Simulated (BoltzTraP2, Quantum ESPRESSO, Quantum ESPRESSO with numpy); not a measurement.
# Band extrema and thermoelectric coefficients of NiO2, part 2 of 2

Aim: where do the bands of NiO2 have their extrema, how heavy are electrons and holes, and what Seebeck coefficient follows?

Quantum ESPRESSO 7.5; DFT PBEsol, scalar-relativistic, plane waves, PseudoDojo norm-conserving pseudopotentials.

So far. Step 6 (Bands along a path): On this path the gap is indirect, 1.03 eV, with the valence top between A and L and the conduction bottom between A and L. The least direct gap is 1.36 eV. Step 9 (Effective masses): The refined gap is 0.889 eV, 43 meV under the value on the ground-state mesh, which misses an extremum.

## 10. Boltzmann transport at constant relaxation time

The bands are interpolated by star functions and summed on a fine mesh. With rigid bands and one relaxation time τ, the Seebeck coefficient is free of τ and the conductivities scale with it.

This step: DFT PBEsol, scalar-relativistic, plane waves, PseudoDojo norm-conserving pseudopotentials (Quantum ESPRESSO with numpy post-processing).

Numbers from this step:

```
hole density-of-states mass at 300 K     : 11.5 m_e, all valleys
electron density-of-states mass at 300 K : 3.9 m_e, all valleys; rough where light
gap used                                 : 0.8886 eV
```

Rigid bands, constant relaxation time; rows that the mesh does not resolve are left out; y agrees with x. Transport, by row, the first 40 of 48 rows:

```csv
T (K),"doping (cm^-3, + holes)",mu - E_VBM (eV),S x (uV/K),S z (uV/K),sigma/tau x (1/(Ω m s)),sigma/tau z (1/(Ω m s)),kappa_e/tau x (W/(m K s)),kappa_e/tau z (W/(m K s)),S² sigma/tau x (W/(m K² s)),S² sigma/tau z (W/(m K² s)),"R_H, B along z (cm³/C)",Lorenz number (1e-8 V²/K²),conductivity mass (m_e),minority/majority carriers,mean S with tau ~ 1/DOS (uV/K)
300,-1.00e21,0.9692,-111.9,-106.7,2.76e19,1.32e19,1.75e14,8.06e13,3.46e11,1.50e11,-0.00495,2.09,1.24,5.10e-17,-64.2
300,-3.00e20,0.9126,-191.1,-186.5,8.83e18,4.31e18,5.16e13,2.43e13,3.22e11,1.50e11,-0.0166,1.94,1.15,1.50e-15,-139
300,-1.00e20,0.8759,-277.2,-273,3.00e18,1.48e18,1.69e13,8.00e12,2.31e11,1.10e11,-0.05,1.87,1.13,1.90e-14,-222.5
300,-3.00e19,0.8417,-377.8,-373.8,9.07e17,4.48e17,5.05e12,2.38e12,1.29e11,6.25e10,-0.167,1.84,1.12,2.40e-13,-321.8
300,-1.00e19,0.8124,-471.6,-467.6,3.03e17,1.50e17,1.68e12,7.93e11,6.74e10,3.27e10,-0.5,1.83,1.12,2.20e-12,-415.1
300,-3.00e18,0.781,-575,-571,9.09e16,4.49e16,5.03e11,2.38e11,3.01e10,1.46e10,-1.67,1.83,1.12,2.50e-11,-518.4
300,-1.00e18,0.7525,-669.6,-665.6,3.03e16,1.50e16,1.68e11,7.92e10,1.36e10,6.63e9,-5,1.83,1.12,2.20e-10,-612.9
300,-1.00e17,0.693,-868,-864,3.03e15,1.50e15,1.68e10,7.92e9,2.28e9,1.12e9,-50,1.83,1.12,2.20e-8,-811.3
300,1.00e17,0.2376,958.5,961.6,7.77e14,6.13e14,3.49e9,2.62e9,7.14e8,5.67e8,24.4,1.48,3.9,2.20e-8,958.3
300,1.00e18,0.178,760.1,763.2,7.77e15,6.13e15,3.49e10,2.62e10,4.49e9,3.57e9,2.44,1.48,3.9,2.20e-10,759.9
300,3.00e18,0.1496,665.4,668.5,2.33e16,1.84e16,1.05e11,7.87e10,1.03e10,8.22e9,0.815,1.48,3.9,2.50e-11,665.2
300,1.00e19,0.1184,561.7,564.8,7.77e16,6.13e16,3.50e11,2.63e11,2.45e10,1.96e10,0.245,1.48,3.9,2.20e-12,561.5
300,3.00e19,0.0897,467,470.1,2.33e17,1.84e17,1.05e12,7.89e11,5.08e10,4.06e10,0.082,1.48,3.9,2.40e-13,466.9
300,1.00e20,0.0576,363.4,366.3,7.75e17,6.13e17,3.54e12,2.65e12,1.02e11,8.22e10,0.0251,1.5,3.91,2.10e-14,363.4
300,3.00e20,0.0265,269,271.5,2.32e18,1.84e18,1.09e13,8.16e12,1.68e11,1.36e11,0.00879,1.54,3.92,2.10e-15,269.4
300,1.00e21,-0.0151,167.5,168.3,7.60e18,6.12e18,3.95e13,2.93e13,2.13e11,1.73e11,0.00314,1.69,3.96,1.30e-16,168.8
600,-1.00e21,0.9354,-188.9,-177.8,2.43e19,1.11e19,2.69e14,1.09e14,8.68e11,3.51e11,-0.00484,1.8,1.41,2.70e-8,-122.4
600,-3.00e20,0.8575,-282.1,-271.9,7.68e18,3.57e18,8.24e13,3.40e13,6.11e11,2.64e11,-0.0164,1.75,1.34,4.10e-7,-215.2
600,-1.00e20,0.7959,-373.4,-363.6,2.60e18,1.22e18,2.76e13,1.14e13,3.62e11,1.61e11,-0.0494,1.73,1.32,4.00e-6,-306.3
600,-3.00e19,0.7319,-476,-466.2,7.84e17,3.67e17,8.30e12,3.46e12,1.77e11,7.98e10,-0.165,1.73,1.31,4.60e-5,-408.7
600,-1.00e19,0.6746,-570.1,-560.2,2.62e17,1.23e17,2.83e12,1.20e12,8.50e10,3.85e10,-0.495,1.77,1.31,4.20e-4,-502.9
600,-3.00e18,0.6124,-671,-659.7,7.90e16,3.71e16,1.06e12,5.14e11,3.56e10,1.61e10,-1.64,2.25,1.31,0.0046,-604.9
600,-1.00e18,0.5573,-744,-721.7,2.75e16,1.30e16,9.36e11,5.99e11,1.52e10,6.78e9,-4.64,6.05,-,0.039,-686.4
600,-1.00e17,0.4859,-597.2,-453.5,8.08e15,4.16e15,2.29e12,1.53e12,2.88e9,8.55e8,-13,50.1,-,0.62,-651.6
600,1.00e17,0.4609,-323,-110,6.23e15,3.52e15,2.92e12,1.80e12,6.50e8,42600000,-12.5,79.6,-,0.62,-481.3
600,1.00e18,0.3895,605.4,671,9.06e15,6.62e15,2.05e12,9.87e11,3.32e9,2.98e9,1.31,34.3,-,0.039,471.5
600,3.00e18,0.3345,703.3,700.3,2.36e16,1.79e16,9.87e11,4.73e11,1.16e10,8.78e9,1.19,6.28,3.92,0.0046,673.5
600,1.00e19,0.2723,626.3,613,7.71e16,5.89e16,9.91e11,5.18e11,3.02e10,2.21e10,0.394,1.96,3.97,4.20e-4,614.7
600,3.00e19,0.2153,534.1,519.7,2.31e17,1.76e17,2.36e12,1.27e12,6.58e10,4.77e10,0.133,1.56,3.97,4.60e-5,524.1
600,1.00e20,0.1521,430.7,416,7.69e17,5.88e17,7.66e12,4.14e12,1.43e11,1.02e11,0.0401,1.53,3.98,4.10e-6,420.8
600,3.00e20,0.0926,336.4,321,2.31e18,1.76e18,2.32e13,1.25e13,2.61e11,1.81e11,0.0136,1.54,3.98,4.30e-7,326.1
600,1.00e21,0.0204,234.1,216,7.69e18,5.81e18,8.09e13,4.28e13,4.21e11,2.71e11,0.00437,1.61,3.99,3.20e-8,222
900,-1.00e21,0.8797,-241.1,-222.8,2.05e19,8.84e18,2.95e14,1.00e14,1.19e12,4.39e11,-0.00473,1.54,1.7,3.50e-5,-168
900,-3.00e20,0.7761,-339,-321.7,6.41e18,2.81e18,9.27e13,3.26e13,7.37e11,2.91e11,-0.0161,1.55,1.62,4.50e-4,-266.1
900,-1.00e20,0.688,-429.8,-411.9,2.17e18,9.58e17,3.62e13,1.42e13,4.02e11,1.63e11,-0.0482,1.81,1.6,0.0041,-357.5
900,-3.00e19,0.5967,-510.6,-483.7,6.91e17,3.08e17,2.74e13,1.45e13,1.80e11,7.20e10,-0.15,4.56,-,0.043,-444.6
900,-1.00e19,0.5294,-495.5,-431.3,3.12e17,1.44e17,4.37e13,2.54e13,7.67e10,2.68e10,-0.303,16.3,-,0.24,-457.7
900,-3.00e18,0.4922,-392.5,-285.4,2.19e17,1.06e17,5.93e13,3.35e13,3.37e10,8.66e9,-0.365,31.1,-,0.63,-395.4
900,-1.00e18,0.4805,-336.6,-215.9,2.00e17,9.98e16,6.43e13,3.55e13,2.27e10,4.65e9,-0.363,36.4,-,0.86,-356.8
900,-1.00e17,0.4751,-307.2,-181,1.93e17,9.76e16,6.64e13,3.63e13,1.83e10,3.20e9,-0.358,38.8,-,0.98,-335.6
```

Mean of the diagonal. Table of Seebeck coefficient by p-type doping:

```csv
p-type doping (cm^-3),300 K (μV/K),600 K (μV/K),900 K (μV/K)
1.0e17,960,-252,-258
1.0e18,761,627,-224
3.0e18,666,702,-143
1.0e19,563,622,131
3.0e19,468,529,432
1.0e20,364,426,449
3.0e20,270,331,367
1.0e21,168,228,265
```

The density of states has structure finer than the step of the table below, so its rows give means over 0.1 eV, whole bins alone (the curve runs from -1.5 to 2.38 eV). Peaks (eV: height): -1.16: 5.35, -0.64: 4.87, 1.54: 9.06, 1.96: 5.18.

Table of density of states by energy, zero at the valence-band maximum; means over each step:

```csv
energy (eV),density of states (states/eV/cell)
-1.4,4.47
-1.3,3.65
-1.2,4.25
-1.1,4.63
-1.0,4.43
-0.9,4.18
-0.8,4.01
-0.7,4.48
-0.6,4.40
-0.5,3.18
-0.4,2.41
-0.3,1.84
-0.2,1.20
-0.1,1.17
0.0,0.604
0.1,0
0.2,0
0.3,0
0.4,0
0.5,0
0.6,0
0.7,0
0.8,0
0.9,0.176
1.0,0.698
1.1,1.43
1.2,2.30
1.3,4.14
1.4,4.93
1.5,7.04
1.6,3.22
1.7,2.48
1.8,2.67
1.9,3.52
2.0,4.45
2.1,2.25
2.2,0.697
2.3,0
```

The hot, lightly doped rows show conduction by both carriers. Its onset is set by the gap, which a semilocal level does not get right.

Settings: bands on 18×18×8 points, 1513 star functions (5 a point), sums on 90×90×48; no shift of the gap.

The thermal density-of-states mass of electrons, 3.9 mₑ, agrees with 3.7 mₑ from the curvature and the valley count.

## 11. BoltzTraP2

BoltzTraP2 reads the same dense bands, as an independent check.

This step: DFT PBEsol, scalar-relativistic, plane waves, PseudoDojo norm-conserving pseudopotentials; rigid bands, constant relaxation time (BoltzTraP2 26.3.1).

The run is started by

```bash
> btp2 -vv -n 4 interpolate -m 5 -e -0.1 -E 0.1 x.save
> btp2 -vv -n 4 integrate interpolation.bt2 300:801:250
```

Elapsed: 3.4 s, on 4 threads of Arm Neoverse V2, shared host; peak memory 0.26 GiB; 3.8 s of CPU time.

Resolved: 1.6 or more steps of the interpolation mesh to the thermal or Fermi wavevector, and some 400 points in the thermal shell; interpolated between the rows of .condtens and .halltens to the stated doping; y agrees with x. Transport, by row:

```csv
T (K),"doping (cm^-3, + holes)",mu - E_VBM (eV),S x (uV/K),S z (uV/K),sigma/tau x (1/(Ω m s)),sigma/tau z (1/(Ω m s)),kappa_e/tau x (W/(m K s)),kappa_e/tau z (W/(m K s)),"R_H xyz, B along z (cm³/C)",resolved by the mesh
300,-1.00e21,0.969,-110.4,-105.8,2.80e19,1.30e19,1.72e14,8.13e13,-0.00487,no
300,-3.00e20,0.9126,-192.7,-185.2,8.86e18,4.35e18,5.11e13,2.42e13,-0.0166,no
300,-1.00e20,0.8759,-279.1,-272.5,3.00e18,1.49e18,1.68e13,7.92e12,-0.0502,no
300,-3.00e19,0.8417,-379.8,-373.5,9.04e17,4.51e17,5.00e12,2.36e12,-0.168,no
300,-1.00e19,0.8124,-473.5,-467.4,3.02e17,1.51e17,1.66e12,7.84e11,-0.506,no
300,-1.00e18,0.7524,-671.5,-665.4,3.02e16,1.51e16,1.66e11,7.81e10,-5.07,no
300,1.00e18,0.1786,758.5,765.9,7.73e15,5.96e15,3.57e10,2.55e10,2.43,yes
300,1.00e19,0.1189,560.2,567.5,7.73e16,5.96e16,3.60e11,2.56e11,0.244,yes
300,3.00e19,0.0902,465.7,472.7,2.32e17,1.79e17,1.08e12,7.71e11,0.0817,yes
300,1.00e20,0.0581,362.2,368.7,7.72e17,5.98e17,3.64e12,2.60e12,0.025,yes
300,3.00e20,0.0268,268.3,273.4,2.31e18,1.81e18,1.12e13,8.03e12,0.00879,yes
300,1.00e21,-0.0152,168.1,169,7.59e18,6.08e18,4.01e13,2.93e13,0.00317,yes
550,-1.00e21,0.9426,-177.5,-168.1,2.50e19,1.14e19,2.59e14,1.08e14,-0.00484,no
550,-3.00e20,0.8686,-269.8,-260.4,7.91e18,3.70e18,7.85e13,3.36e13,-0.0164,yes
550,-1.00e20,0.8113,-361,-351.6,2.68e18,1.26e18,2.62e13,1.13e13,-0.0495,yes
550,-3.00e19,0.7524,-463.4,-454,8.07e17,3.82e17,7.85e12,3.39e12,-0.165,yes
550,-1.00e19,0.6997,-557.7,-548.3,2.69e17,1.28e17,2.63e12,1.14e12,-0.496,yes
550,-1.00e18,0.5907,-751.3,-739.5,2.72e16,1.29e16,3.79e11,2.03e11,-4.91,yes
550,1.00e18,0.3547,769.8,778.3,7.93e15,6.04e15,4.66e11,2.27e11,3.19,yes
550,1.00e19,0.2458,619.6,609.9,7.69e16,5.91e16,7.26e11,4.10e11,0.38,yes
550,3.00e19,0.1934,525.4,515.4,2.31e17,1.77e17,2.08e12,1.18e12,0.127,yes
550,1.00e20,0.1354,421.8,411.6,7.69e17,5.91e17,6.94e12,3.95e12,0.0385,yes
550,3.00e20,0.0806,327.6,316.4,2.31e18,1.77e18,2.11e13,1.20e13,0.0131,yes
550,1.00e21,0.0134,225.5,211.4,7.69e18,5.88e18,7.37e13,4.13e13,0.00425,yes
800,-1.00e21,0.9004,-225.3,-209.7,2.18e19,9.56e18,2.92e14,1.06e14,-0.00475,yes
800,-3.00e20,0.8056,-322.3,-307.5,6.84e18,3.05e18,9.03e13,3.34e13,-0.0162,yes
800,-1.00e20,0.7263,-414.5,-399.8,2.31e18,1.04e18,3.12e13,1.19e13,-0.0487,yes
800,-3.00e19,0.6426,-513.3,-496.7,7.03e17,3.17e17,1.25e13,5.64e12,-0.161,yes
800,-1.00e19,0.5704,-576,-545.6,2.53e17,1.15e17,1.24e13,7.31e12,-0.437,yes
800,-1.00e18,0.4893,-435.8,-316.5,9.37e16,4.66e16,2.60e13,1.55e13,-0.925,no
800,1.00e18,0.4604,-237,-80.6,7.63e16,4.11e16,3.14e13,1.75e13,-0.83,no
800,1.00e19,0.3793,416.2,470.7,9.87e16,6.60e16,2.49e13,1.12e13,0.102,yes
800,3.00e19,0.3072,529.6,515.2,2.41e17,1.69e17,1.29e13,5.54e12,0.128,yes
800,1.00e20,0.2238,458.1,431.5,7.80e17,5.52e17,1.37e13,5.83e12,0.0437,yes
800,3.00e20,0.1454,366.6,338.2,2.34e18,1.65e18,3.35e13,1.42e13,0.0149,yes
800,1.00e21,0.0529,264.4,233.1,7.80e18,5.42e18,1.12e14,4.69e13,0.00462,yes
```

Where its mesh resolves the carriers it lies within 1 µV/K of the own sums, in the mean over directions.

## 12. What came out

```json
{
  "gap": "0.889 eV, indirect",
  "valence-band maximum": "k = (0, 0.12, -0.48)",
  "conduction-band minimum": "k = (0, 0.28, -0.3)",
  "electron masses (mₑ)": "0.576, 1.5, 1.59",
  "electron valleys": "6",
  "hole valleys": "6",
  "hole masses along [100], from the top branch down (mₑ)": "",
  "hole masses along [001], from the top branch down (mₑ)": "4.66",
  "Seebeck coefficient at 300 K, n-type 1e19 cm⁻³ (x, y, z)": "-472, -472, -468 µV/K",
  "Seebeck coefficient at 300 K, p-type 1e19 cm⁻³ (x, y, z)": "562, 562, 565 µV/K"
}
```

What this shows: NiO2 has an indirect gap of 0.89 eV at this level, from k = (0, 0.12, -0.48) to k = (0, 0.28, -0.3), with conductivity masses of 0.99 mₑ (from the curvature) for electrons and 3.9 mₑ (thermal average) for holes. The conduction valley is anisotropic: its heaviest mass is 2.8 times its lightest. At 1e20 cm⁻³ and 300 K the power factor over τ is larger for electrons, by a factor of 2.0; equal relaxation times are assumed, which favours heavy bands. At low doping and high temperature, carriers excited across this gap cut the Seebeck coefficient and raise the Lorenz number. BoltzTraP2 and the finer own interpolation differ by 0 µV/K in the median over 6 shared points, 1 at most. Between 1e17 and 1e18 cm⁻³ the Seebeck coefficient of holes falls by 198 µV/K, the (k/e) ln 10 = 198 µV/K a decade of a non-degenerate gas. At 300 K and 1e18 cm⁻³ the holes give a Lorenz number of 1.48e-8 V²/K², against 1.86e-8 for one parabolic band: bands that are flat along one direction or narrow against kT pull it down (1.49e-8 in two dimensions). Semilocal functionals usually give gaps that are too small, and light masses that are too light along with them. The run has no spin, although the cell holds d or f elements that can carry moments.

[Launcher and loader lines and one remark on files are left out of these logs.]

[Logs are printed without paths, hosts, clocks, repeated set-up lines and the standing remarks that a program may print on its own settings, such as how far it seeks lower states.]

[Hosts, paths, dates, database ids (printed as entryN), source tags and the programs' standing remarks are cut or masked in the printed files.]
